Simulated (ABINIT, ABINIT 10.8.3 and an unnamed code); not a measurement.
**Do two plane-wave codes agree on Ag2S (P2_1/c)?**

Aim: repeat a many-body step on Ag2S (P2_1/c) in a second program.

Program: ABINIT 10.8.3 and the unnamed code. Level of theory: LDA and many-body steps on it, plane waves. Results are calculated unless marked as measured.

In doubt: one-shot GW on d or f shells is unsure (step 5), so the values of those runs are not to be relied on.

## Step 1: The starting structure

Symmetry: P2_1/c, No. 14, monoclinic system. The conventional cell has a = 4.231 Å, b = 6.930 Å, c = 8.290 Å, α = 90.00°, β = 110.70°, γ = 90.00°. Nearest to Ag lie 3 S at 2.48 to 3.03 Å. Nearest to Ag lie 4 S at 2.55 to 2.99 Å. Nearest to S lie 7 Ag at 2.48 to 3.03 Å. Farther neighbours and most contacts between anions are not listed.

The cell and positions come from the Crystallography Open Database and are kept as given unless a step says otherwise.

## Step 2: Empty states on the mesh, 2×2×2 mesh, 501 bands

This step: ABINIT 10.8.3; DFT, LDA, plane waves, norm-conserving pseudopotentials.

The sums over transitions need many empty states on a uniform mesh; this step solves for them.

run.abi reads:

```
acell 3*1.0 Angstrom
rprim 
  4.231000000000 0.000000000000 0.000000000000
  0.000000000000 6.930000000000 -0.000000000000
  -2.930223643900 -0.000000000000 7.755264427900
ntypat 2
znucl 47 16
natom 12
typat 1 1 1 1 1 1 1 1 2 2 2 2
xred 
  0.456200000000 0.983100000000 0.692500000000
  0.543800000000 0.483100000000 0.807500000000
  0.543800000000 0.016900000000 0.307500000000
  0.456200000000 0.516900000000 0.192500000000
  0.853500000000 0.678700000000 0.563800000000
  0.146500000000 0.178700000000 0.936200000000
  0.146500000000 0.321300000000 0.436200000000
  0.853500000000 0.821300000000 0.063800000000
  0.238800000000 0.762000000000 0.869400000000
  0.761200000000 0.262000000000 0.630600000000
  0.761200000000 0.238000000000 0.130600000000
  0.238800000000 0.738000000000 0.369400000000
pp_dirpath "pseudos"
pseudos "Ag.upf, S.upf"
ecut 39
ngkpt 2 2 2
nshiftk 1
shiftk 0 0 0
kptopt 1
chksymbreak 0
iscf -2
irdden 1
istwfk *1
nband 501
nbdbuf 44
tolwfr 1e-09
nstep 60
prtvol 0
indata_prefix "in"
outdata_prefix "out"
tmpdata_prefix "tmp"
```

The run is started by

```bash
> OMP_NUM_THREADS=2 mpirun -n 8 abinit run.abi > log
```

Numbers of over 12 decimals in the logs are rounded to 6 here.

The log of the run:

```text
.Version 10.8.3 of ABINIT. v10.8.2 released Aug 2026.

 Symmetries : space group P2_1/c (# 14); Bravais mP (primitive monocl.)
[... echo of the input left out ...]
== DATASET  1 ==================================================================
-   mpi_nproc: 8, omp_nthreads: 2 (-1 if OMP is not activated)

--- !DatasetInfo
iteration_state: {dtset: 1, }
dimensions: {natom: 12, nkpt: 8, mband: 501, nsppol: 1, nspinor: 1, nspden: 1, mpw: 17888, }
cutoff_energies: {ecut:  39.0, pawecutdg:  -1.0, }
[...]
3.01839    3.02257    3.02452    3.02891    3.02991    3.03473    3.03978    3.04243
   3.04375    3.04571    3.06017    3.06624    3.07006    3.08073    3.08499    3.09220
   3.09871    3.10490    3.10836    3.11006    3.11750
 prteigrs : prtvol=0 or 1, do not print more k-points.

== END DATASET(S) ==============================================================
================================================================================

 -outvars: echo values of variables after computation  --------
            nband         501
             nkpt           8
          spgroup          14
 [... the other variables as echoed above ...]

 Calculation completed.
```

Numbers from this step:

- gap: 0.5989 eV
- k of the valence top: 0, 0, 0
- k of the conduction bottom: 0, 0, 0
- least direct gap: 0.5989 eV
- k points computed: 8
- lowest point of the top converged band, above the valence top: 70.9692 eV

On this mesh the gap is 0.599 eV.

The density comes from a self-consistent run that is not shown.

## Step 3: Screening, 2×2×2 mesh, 238 bands, screening to 114.3 eV

The RPA dielectric matrix is built and inverted for each q.

This step: RPA screening on LDA, plane waves, norm-conserving pseudopotentials.

run.abi: that of step 2 with these lines changed.

```diff
@@ -30,10 +30,11 @@
 chksymbreak 0
-iscf -2
-irdden 1
 istwfk *1
-nband 501
-nbdbuf 44
-tolwfr 1e-09
-nstep 60
-prtvol 0
+occopt 1
+irdwfk 1
+optdriver 3
+nband 238
+ecuteps 4.2
+inclvkb 2
+awtr 1
+symchi 1
 indata_prefix "in"
@@ -41 +42,2 @@
 tmpdata_prefix "tmp"
+gwmem 10
```

The run is started by

```bash
> OMP_NUM_THREADS=1 mpirun -n 16 abinit run.abi > log
```

The log of the run:

```text
.Version 10.8.3 of ABINIT. v10.8.2 released Aug 2026.

 Symmetries : space group P2_1/c (# 14); Bravais mP (primitive monocl.)
[... echo of the input left out ...]
== DATASET  1 ==================================================================
-   mpi_nproc: 16, omp_nthreads: 1 (-1 if OMP is not activated)

--- !DatasetInfo
iteration_state: {dtset: 1, }
dimensions: {natom: 12, nkpt: 8, mband: 238, nsppol: 1, nspinor: 1, nspden: 1, mpw: 17888, }
cutoff_energies: {ecut:  39.0, pawecutdg:  -1.0, }
electrons: {nelect:   1.76000000E+02, charge:   0.00000000E+00, occopt:   1.00000000E+00, tsmear:   1.00000000E-02, }

 SCREENING: Calculation of the susceptibility and dielectric matrices

 Based on a program developped by R.W. Godby, V. Olevano, G. Onida, and L. Reining.
 Incorporated in ABINIT by V. Olevano, G.-M. Rignanese, and M. Torrent.
.Using double precision arithmetic ; gwpc =  8

[... cell and pseudopotentials left out ...]
--------------------------------------------------------------------------------

 ==== K-mesh for the wavefunctions ====
 Number of points in the irreducible wedge :     8
[... list of points left out ...]
 Together with  4 symmetry operations and time-reversal symmetry
 yields     8 points in the full Brillouin Zone.

 ==== Q-mesh for the screening function ====
 Number of points in the irreducible wedge :     8
[... list of points left out ...]
 Together with  4 symmetry operations and time-reversal symmetry
 yields     8 points in the full Brillouin Zone.

 setmesh: FFT mesh size selected  =    27x   50x   60
          total number of points  =        81000

 vcoul_init : cutoff-mode = AUXILIARY_FUNCTION
 q-points for optical limit:   1
     1)      0.000010    0.000020    0.000030

- screening: taking advantage of time-reversal symmetry
- Maximum band index for partially occupied states nbvw = 88
- Remaining bands to be divided among processors   nbcw = 150
- Number of bands treated by each node ~9

 Number of electrons calculated from density =  176.0000; Expected =  176.0000
 average of density, n =  0.114695
 r_s =    1.2768
 omega_plasma =   32.6683 [eV]

 calculating chi0 at frequencies [eV] :
  1    0.000000E+00    0.000000E+00
  2    0.000000E+00    3.266835E+01

--------------------------------------------------------------------------------
  q-point number  1        q = ( 0.000000, 0.000000, 0.000000) [r.l.u.]
--------------------------------------------------------------------------------
[... chi0 elements left out ...]
 For q-point:  0.000010 0.000020 0.000030
  dielectric constant =  30.5308
  dielectric constant without local fields =  32.4189

  Average fulfillment of the sum rule on Im[epsilon] for q-point    1 :     37.57  [%]
[... wings left out ...]
  q-point number  2        q = ( 0.500000, 0.000000, 0.000000) [r.l.u.]
--------------------------------------------------------------------------------
[... chi0 elements left out ...]
  Average fulfillment of the sum rule on Im[epsilon] for q-point    2 :     38.61  [%]

 [... 6 further q-points ...]
```

This step gave:

```yaml
eps_infinity_with_local_fields_on_this_mesh_along_the_program_s_q_direction: 30.53
the_same_without_local_fields: 32.42
plasma_frequency: 32.67 eV
plane_waves_in_the_screening_matrix: 631
```

Local fields lower ε∞ by 6 %. On a Γ-centred mesh this coarse the value itself is usually too large, while a short band sum pulls it down.

## Step 4: ABINIT, norm-conserving, Godby-Needs plasmon pole

The self-energy is evaluated for the states that the input lists, and the levels follow from it, in one-shot runs by the linearised quasiparticle equation.

This step: G0W0 on LDA, plane waves, norm-conserving pseudopotentials.

run.abi: that of step 3 with these lines changed.

```diff
@@ -33,8 +33,15 @@
 irdwfk 1
-optdriver 3
+optdriver 4
 nband 238
+gwcalctyp 0
+ecutsigx 39
+symsigma 1
+nkptgw 1
+kptgw 
+  0.0000000000 0.0000000000 0.0000000000
+bdgw 
+  87 90
 ecuteps 4.2
-inclvkb 2
-awtr 1
-symchi 1
+irdscr 1
+ppmodel 1
 indata_prefix "in"
```

The log of the run:

```text
.Version 10.8.3 of ABINIT. v10.8.2 released Aug 2026.

 Symmetries : space group P2_1/c (# 14); Bravais mP (primitive monocl.)
[... echo of the input left out ...]
== DATASET  1 ==================================================================
-   mpi_nproc: 16, omp_nthreads: 1 (-1 if OMP is not activated)

--- !DatasetInfo
iteration_state: {dtset: 1, }
dimensions: {natom: 12, nkpt: 8, mband: 238, nsppol: 1, nspinor: 1, nspden: 1, mpw: 17888, }
cutoff_energies: {ecut:  39.0, pawecutdg:  -1.0, }
electrons: {nelect:   1.76000000E+02, charge:   0.00000000E+00, occopt:   1.00000000E+00, tsmear:   1.00000000E-02, }

 SIGMA: Calculation of the GW corrections

 Based on a program developped by R.W. Godby, V. Olevano, G. Onida, and L. Reining.
 Incorporated in ABINIT by V. Olevano, G.-M. Rignanese, and M. Torrent.
.Using double precision arithmetic ; gwpc =  8

[... cell and pseudopotentials left out ...]
--------------------------------------------------------------------------------

 ==== K-mesh for the wavefunctions ====
 Number of points in the irreducible wedge :     8
[... list of points left out ...]
 Together with  4 symmetry operations and time-reversal symmetry
 yields     8 points in the full Brillouin Zone.

 ==== Q-mesh for screening function ====
 Number of points in the irreducible wedge :     8
[... list of points left out ...]
 Together with  4 symmetry operations and time-reversal symmetry
 yields     8 points in the full Brillouin Zone.

 vcoul_init : cutoff-mode = AUXILIARY_FUNCTION
 q-points for optical limit:   1
     1)      0.000010    0.000020    0.000030
 setmesh: FFT mesh size selected  =    48x   80x   90
          total number of points  =       345600

 Number of electrons calculated from density =  176.0000; Expected =  176.0000
 average of density, n =  0.114695
 r_s =    1.2768
 omega_plasma =   32.6683 [eV]

 === KS Band Gaps ===
  >>>> For spin  1
   Minimum direct gap =   0.5989 [eV], located at k-point      :   0.0000  0.0000  0.0000
   Fundamental gap    =   0.5989 [eV], Top of valence bands at :   0.0000  0.0000  0.0000
                                       Bottom of conduction at :   0.0000  0.0000  0.0000
 SIGMA fundamental parameters:
 PLASMON POLE MODEL  1
 number of plane-waves for SigmaX                17831
 number of plane-waves for SigmaC and W            631
 number of plane-waves for wavefunctions         17831
 number of bands                                   238
 number of independent spin polarizations            1
 number of spinorial components                      1
 number of k-points in IBZ                           8
 number of q-points in IBZ                           8
 number of symmetry operations                       4
 number of k-points in BZ                            8
 number of q-points in BZ                            8
 number of frequencies for dSigma/dE                 9
 frequency step for dSigma/dE [eV]                0.25
 number of omega for Sigma on real axis              0
 max omega for Sigma on real axis  [eV]           0.00
 zcut for avoiding poles [eV]                     0.10

 EPSILON^-1 parameters (SCR file):
 dimension of the eps^-1 matrix on file            631
 dimension of the eps^-1 matrix used               631
 number of plane-waves for wavefunctions         17831
 number of bands                                   238
 number of q-points in IBZ                           8
 number of frequencies                               2
 number of real frequencies                          1
 number of imag frequencies                          1

 matrix elements of self-energy operator (all in [eV])

 Perturbative Calculation

--- !SelfEnergy_ee
iteration_state: {dtset: 1, }
kpoint     : [   0.000,    0.000,    0.000, ]
spin       : 1
KS_gap     :    0.599
QP_gap     :    0.961
Delta_QP_KS:    0.363
data: !SigmaeeData |
     Band     E0 <VxcDFT>   SigX SigC(E0)      Z dSigC/dE  Sig(E)    E-E0       E
       87   7.115 -19.201 -22.420   3.585   0.789  -0.268 -18.912   0.289   7.404
       88   7.206 -18.795 -21.350   3.000   0.791  -0.264 -18.443   0.352   7.557
       89   7.805 -18.430 -16.909  -0.625   0.797  -0.255 -17.716   0.714   8.519
       90   8.089 -13.330  -9.422  -2.719   0.817  -0.224 -12.359   0.971   9.060

== END DATASET(S) ==============================================================
================================================================================

 -outvars: echo values of variables after computation  --------
           etotal      0.0000000000E+00
            nband         238
             nkpt           8
          spgroup          14
 [... the other variables as echoed above ...]

 Calculation completed.
```

Hardware: 16 MPI ranks.

This step gave:

| Property | Result |
| --- | --- |
| G0W0 gap on the points computed | 0.9620 eV |
| starting gap on the mesh | 0.5989 eV |
| k of the valence top | 0, 0, 0 |
| k of the conduction bottom | 0, 0, 0 |
| Z at the valence top | 0.791 |
| Z at the conduction bottom | 0.797 |
| least direct G0W0 gap on the computed points | 0.9620 eV |

The gap on the mesh goes from 0.60 eV to 0.96 eV, a correction of +0.36 eV.

## Step 5: unnamed code, norm-conserving, Godby-Needs plasmon pole

This step: unnamed code; G0W0 on LDA, plane waves, norm-conserving pseudopotentials.

Now the one-shot GW correction: screening in the RPA, then the self-energy of the levels asked for.

input.yaml reads:

```yaml
crystal:
  lattice:
    - [4.231, 0.0, 0.0]
    - [0.0, 6.93, 0.0]
    - [-2.9302236439, 0.0, 7.7552644279]
  atoms:
    - { symbol: Ag, position: [0.4562, 0.9831, 0.6925] }
    - { symbol: Ag, position: [0.5438, 0.4831, 0.8075] }
    - { symbol: Ag, position: [0.5438, 0.0169, 0.3075] }
    - { symbol: Ag, position: [0.4562, 0.5169, 0.1925] }
    - { symbol: Ag, position: [0.8535, 0.6787, 0.5638] }
    - { symbol: Ag, position: [0.1465, 0.1787, 0.9362] }
    - { symbol: Ag, position: [0.1465, 0.3213, 0.4362] }
    - { symbol: Ag, position: [0.8535, 0.8213, 0.0638] }
    - { symbol: S, position: [0.2388, 0.762, 0.8694] }
    - { symbol: S, position: [0.7612, 0.262, 0.6306] }
    - { symbol: S, position: [0.7612, 0.238, 0.1306] }
    - { symbol: S, position: [0.2388, 0.738, 0.3694] }
kpoints:
  mp_grid: { grid: [2, 2, 2] }
hamiltonian:
  xc: lda
  pseudopotentials: { kind: nc, accuracy: standard }
scf:
  occupations: { method: fixed }
gw:
  n_empty_bands: 150
  ecut_chi: 114.29
  qp_bands: [v2, c2]
  qp_kpoints: [[0.0, 0.0, 0.0]]
  screening: { model: godby_needs }
  pair_densities: pseudo
  plasmon_pole_fit_frequency: 32.6683
basis:
  ecutwfc: 1061.24
```

The run is started by

```bash
> dft run input.yaml --threads 16 --pin off --max-ram 29491MiB --backend cpu --events-out ev --progress --plain --runs-dir out
```

The log of the run:

```text
Warning: basis.ecutwfc = 1061.24 eV is below the records' recommended 1170.089609 eV, and the density's cutoff is lower with it unless basis.ecutrho_ratio is high enough to keep the records' density cutoff: compare with a run at a higher cutoff
Engine: dft, aarch64-unknown-linux-gnu
Pseudopotentials: kind: nc
Pseudopotential: Ag, nc, valence charge 19, recommended cutoff 1170.089609 eV (normal), Ag.nc.paw (PseudoDojo's, or run here from an input of PseudoDojo's; its table is named by hamiltonian.pseudopotentials.accuracy)
Pseudopotential: S, nc, valence charge 6, recommended cutoff 734.707429 eV (normal), S.nc.paw (PseudoDojo's, or run here from an input of PseudoDojo's; its table is named by hamiltonian.pseudopotentials.accuracy)
Functional definition: SPW92
  exchange = slater_x
  correlation = pw_c
Crystal: 12 atoms, lattice volume = 227.391 Å³
Basis set: ecut = 1061.24 eV, 17831 PW (Γ)
Bands: 106, of which v1, the nominal top of the filled ones, is band 88 counted from 1 (87 counted from 0)
Symmetry: 4 space group operations
Space group: P21/c (ITA 14), of the structure as read, at distance tolerance 6.1e-5 Å
k-points: 8
Non-local potential: Ag, projectors of the file, l = 0: 2, l = 1: 2, l = 2: 2
Non-local potential: S, projectors of the file, l = 0: 2, l = 1: 2, l = 2: 2
Initial density: superposition of atomic densities (chi_scale 0.1, normalization cell, long waves kept (reshape's long-wave potential 0.00 eV rms))
Initial wavefunctions: pseudopotential atomic-orbital guess
Functional: x = slater, c = lda
SCF iter   1: F=—  HF=-34942.035881 eV  |F-HF|=—  |Δ(HF+E_count)|=         —  Δρ=2.78e-2  dr2=1.73e0  ethr=3.10e-3  ⟨swp⟩=5.0  Hψ=2713  notcnv=0  defer=125
preconditioner: auto → Resta (q_TF=auto, 2.614 Å⁻¹)  ε∞=9.6  [insulator: Δε(μ)=0.630 eV  Ē_g=8.903 eV  n_scr=72 (ndim 8)  ℏωp=26.1 eV  f_vac=0.000  ε∞_Penn≈9.6]
SCF iter   2: F=—  HF=-34941.611083 eV  |F-HF|=—  |Δ(HF+E_count)|=   4.25e-1  Δρ=1.38e-2  dr2=2.58e-1  ethr=9.83e-4  ⟨swp⟩=2.6  Hψ=1472  notcnv=0  defer=128
SCF iter   3: F=—  HF=-34941.533925 eV  |F-HF|=—  |Δ(HF+E_count)|=   7.72e-2  Δρ=4.76e-3  dr2=4.08e-2  ethr=1.47e-4  ⟨swp⟩=2.2  Hψ=1381  notcnv=0  defer=128
SCF iter   4: F=—  HF=-34941.521373 eV  |F-HF|=—  |Δ(HF+E_count)|=   1.26e-2  Δρ=7.14e-4  dr2=7.51e-4  ethr=2.32e-5  ⟨swp⟩=2.9  Hψ=1294  notcnv=0  defer=128
SCF iter   5: F=—  HF=-34941.521290 eV  |F-HF|=—  |Δ(HF+E_count)|=   8.28e-5  Δρ=1.26e-4  dr2=4.14e-5  ethr=4.26e-7  ⟨swp⟩=2.2  Hψ=1293  notcnv=0  defer=128
SCF iter   6: F=—  HF=-34941.521286 eV  |F-HF|=—  |Δ(HF+E_count)|=   3.42e-6  Δρ=5.75e-5  dr2=7.74e-6  ethr=2.35e-8  ⟨swp⟩=2.1  Hψ=1306  notcnv=0  defer=118
SCF iter   7: F=—  HF=-34941.521285 eV  |F-HF|=—  |Δ(HF+E_count)|=   8.68e-7  Δρ=3.28e-5  dr2=2.00e-6  ethr=4.40e-9  ⟨swp⟩=2.0  Hψ=1356  notcnv=0  defer=118
SCF iter   8: F=-34941.521285 eV  HF=-34941.521285 eV  |F-HF|=1.16e-9  |Δ(HF+E_count)|=   4.23e-7  Δρ=4.77e-6  dr2=5.68e-8  ethr=5.68e-11  ⟨swp⟩=12.5  Hψ=4921  notcnv=0
SCF 1 converged in 8 iterations: F = -34941.521285 eV  dr2 = 5.68e-8
NSCF: frozen V_eff on 8 k-points
G₀W₀ screening: q 1/8
[... further progress lines ...]
NSCF: frozen V_eff on 1 k-points
NSCF: frozen V_eff on 1 k-points
SCF converged after 8 iterations
Free energy (F): -34941.521285 eV
Harris-Foulkes:  -34941.521285 eV  (|F-HF|=1.16e-9)
Internal energy: -34941.521285 eV  (E = F + TS)
E sigma→0 (E₀):  -34941.521285 eV
Fermi energy:    11.771514 eV
--- Per-component energies (eV) ---
  E_band       = -2474.672423
  E_kinetic    = 11952.965775
  E_local      = -28846.091472  (includes V_loc(G=0)·N_el)
  E_nonlocal   = -344.524262
  E_hartree    = 9652.556159
  E_xc         = -5354.690446
  E_vxc        = -4542.132753  (∫ρ·V_xc dr)
  E_ewald      = -22001.737038
  E_smearing   = -0.000000  (= −TS)
  E_closure    = -0.000000  (closes the sum)
  Σ components = -34941.521285   (vs F -34941.521285, Δ=0.00e0)
--- Band table (eV; the first three rows and the last of 8) ---
  k-point 0: bands = [... 84 lower, 11.0639, 11.2193, 11.6991, 11.7715, 12.3716, 12.6388, 14.1298, 14.6151, ... 14 higher]
  k-point 1: bands = [... 84 lower, 11.0802, 11.0802, 11.4986, 11.4986, 13.2713, 13.2713, 14.1449, 14.1449, ... 14 higher]
  k-point 2: bands = [... 84 lower, 11.2522, 11.2522, 11.6995, 11.6995, 12.8692, 12.8692, 13.2593, 13.2593, ... 14 higher]
  k-point 7: bands = [... 84 lower, 11.0788, 11.0788, 11.1518, 11.1518, 13.9951, 13.9951, 14.6332, 14.6332, ... 14 higher]
--- G₀W₀: ω_p = 32.6683 eV, 8 q-points, 150 empty bands' worth ---
  eigenvalues of the whole cell's RPA ε∞ on this k-mesh (on a slab, of 1 + 4πα/V) = 19.8236, 25.2987, 34.3363; static W/v taken at q = 0 is 0.038485
  GN-PPA: 1078992/3179417 pairs with Re ω̃² < 0 across q-mesh
    ik  band        ε_KS         Σx   Σc(E_QP)       V_xc       Z   E_QP_lin       E_QP  E_QP is
     0    87     11.6991   -22.9969     3.8882   -19.1075  0.7792    11.6978    11.6978  root
     0    88     11.7715   -21.9614     3.2958   -18.7236  0.7817    11.8295    11.8296  root
     0    89     12.3716   -16.8759    -1.0736   -18.3899  0.7874    12.8124    12.8120  root
     0    90     12.6388    -9.4421    -3.2086   -13.3384  0.8074    13.3285    13.3265  root
```

Elapsed: 34 s, on 16 threads; peak memory 4.6 GiB.

Reading the cycles: dr2 is the Hartree energy of the density residual (eV), the measure of convergence; HF is the Harris–Foulkes estimate of the energy, which meets the free energy F at convergence.

Numbers from this step:

```yaml
g0w0_gap_on_the_points_computed: 0.9824 eV
starting_gap_on_the_mesh: 0.6001 eV
z_at_the_valence_top: 0.7817
z_at_the_conduction_bottom: 0.7874
k_of_the_valence_top: 0, 0, 0
k_of_the_conduction_bottom: 0, 0, 0
gap_by_the_linearised_equation: 0.9828 eV
```

Against G0W0 in ABINIT (2×2×2 mesh, 238 bands, screening to 114.3 eV, Godby-Needs plasmon pole), the gap moves by +0.020 eV.

(Part 1 of 2 ends here.)

[Paths, hosts, dates, memory and timing lines, banners, echoed tables and standing remarks are left out of the program output.]

[Logs are printed without paths, hosts, clocks, repeated set-up lines and the standing remarks that a program may print on its own settings, such as how far it seeks lower states.]

[Runs of the session that timed out or met a known fault of the program may be left out.]

[Hosts, paths, dates, database ids (printed as entryN), source tags and the programs' standing remarks are cut or masked in the printed files.]

[G0W0 gaps are taken among the corrected bands and points alone; a level outside them can change the order at an edge.]

[Where the unnamed code stands beside ABINIT at settings called matched, ABINIT's density can come from a denser mesh and the files from another edition; pairs whose starting gaps differed by over 0.03 eV were left out, so agreement reads better than it is.]
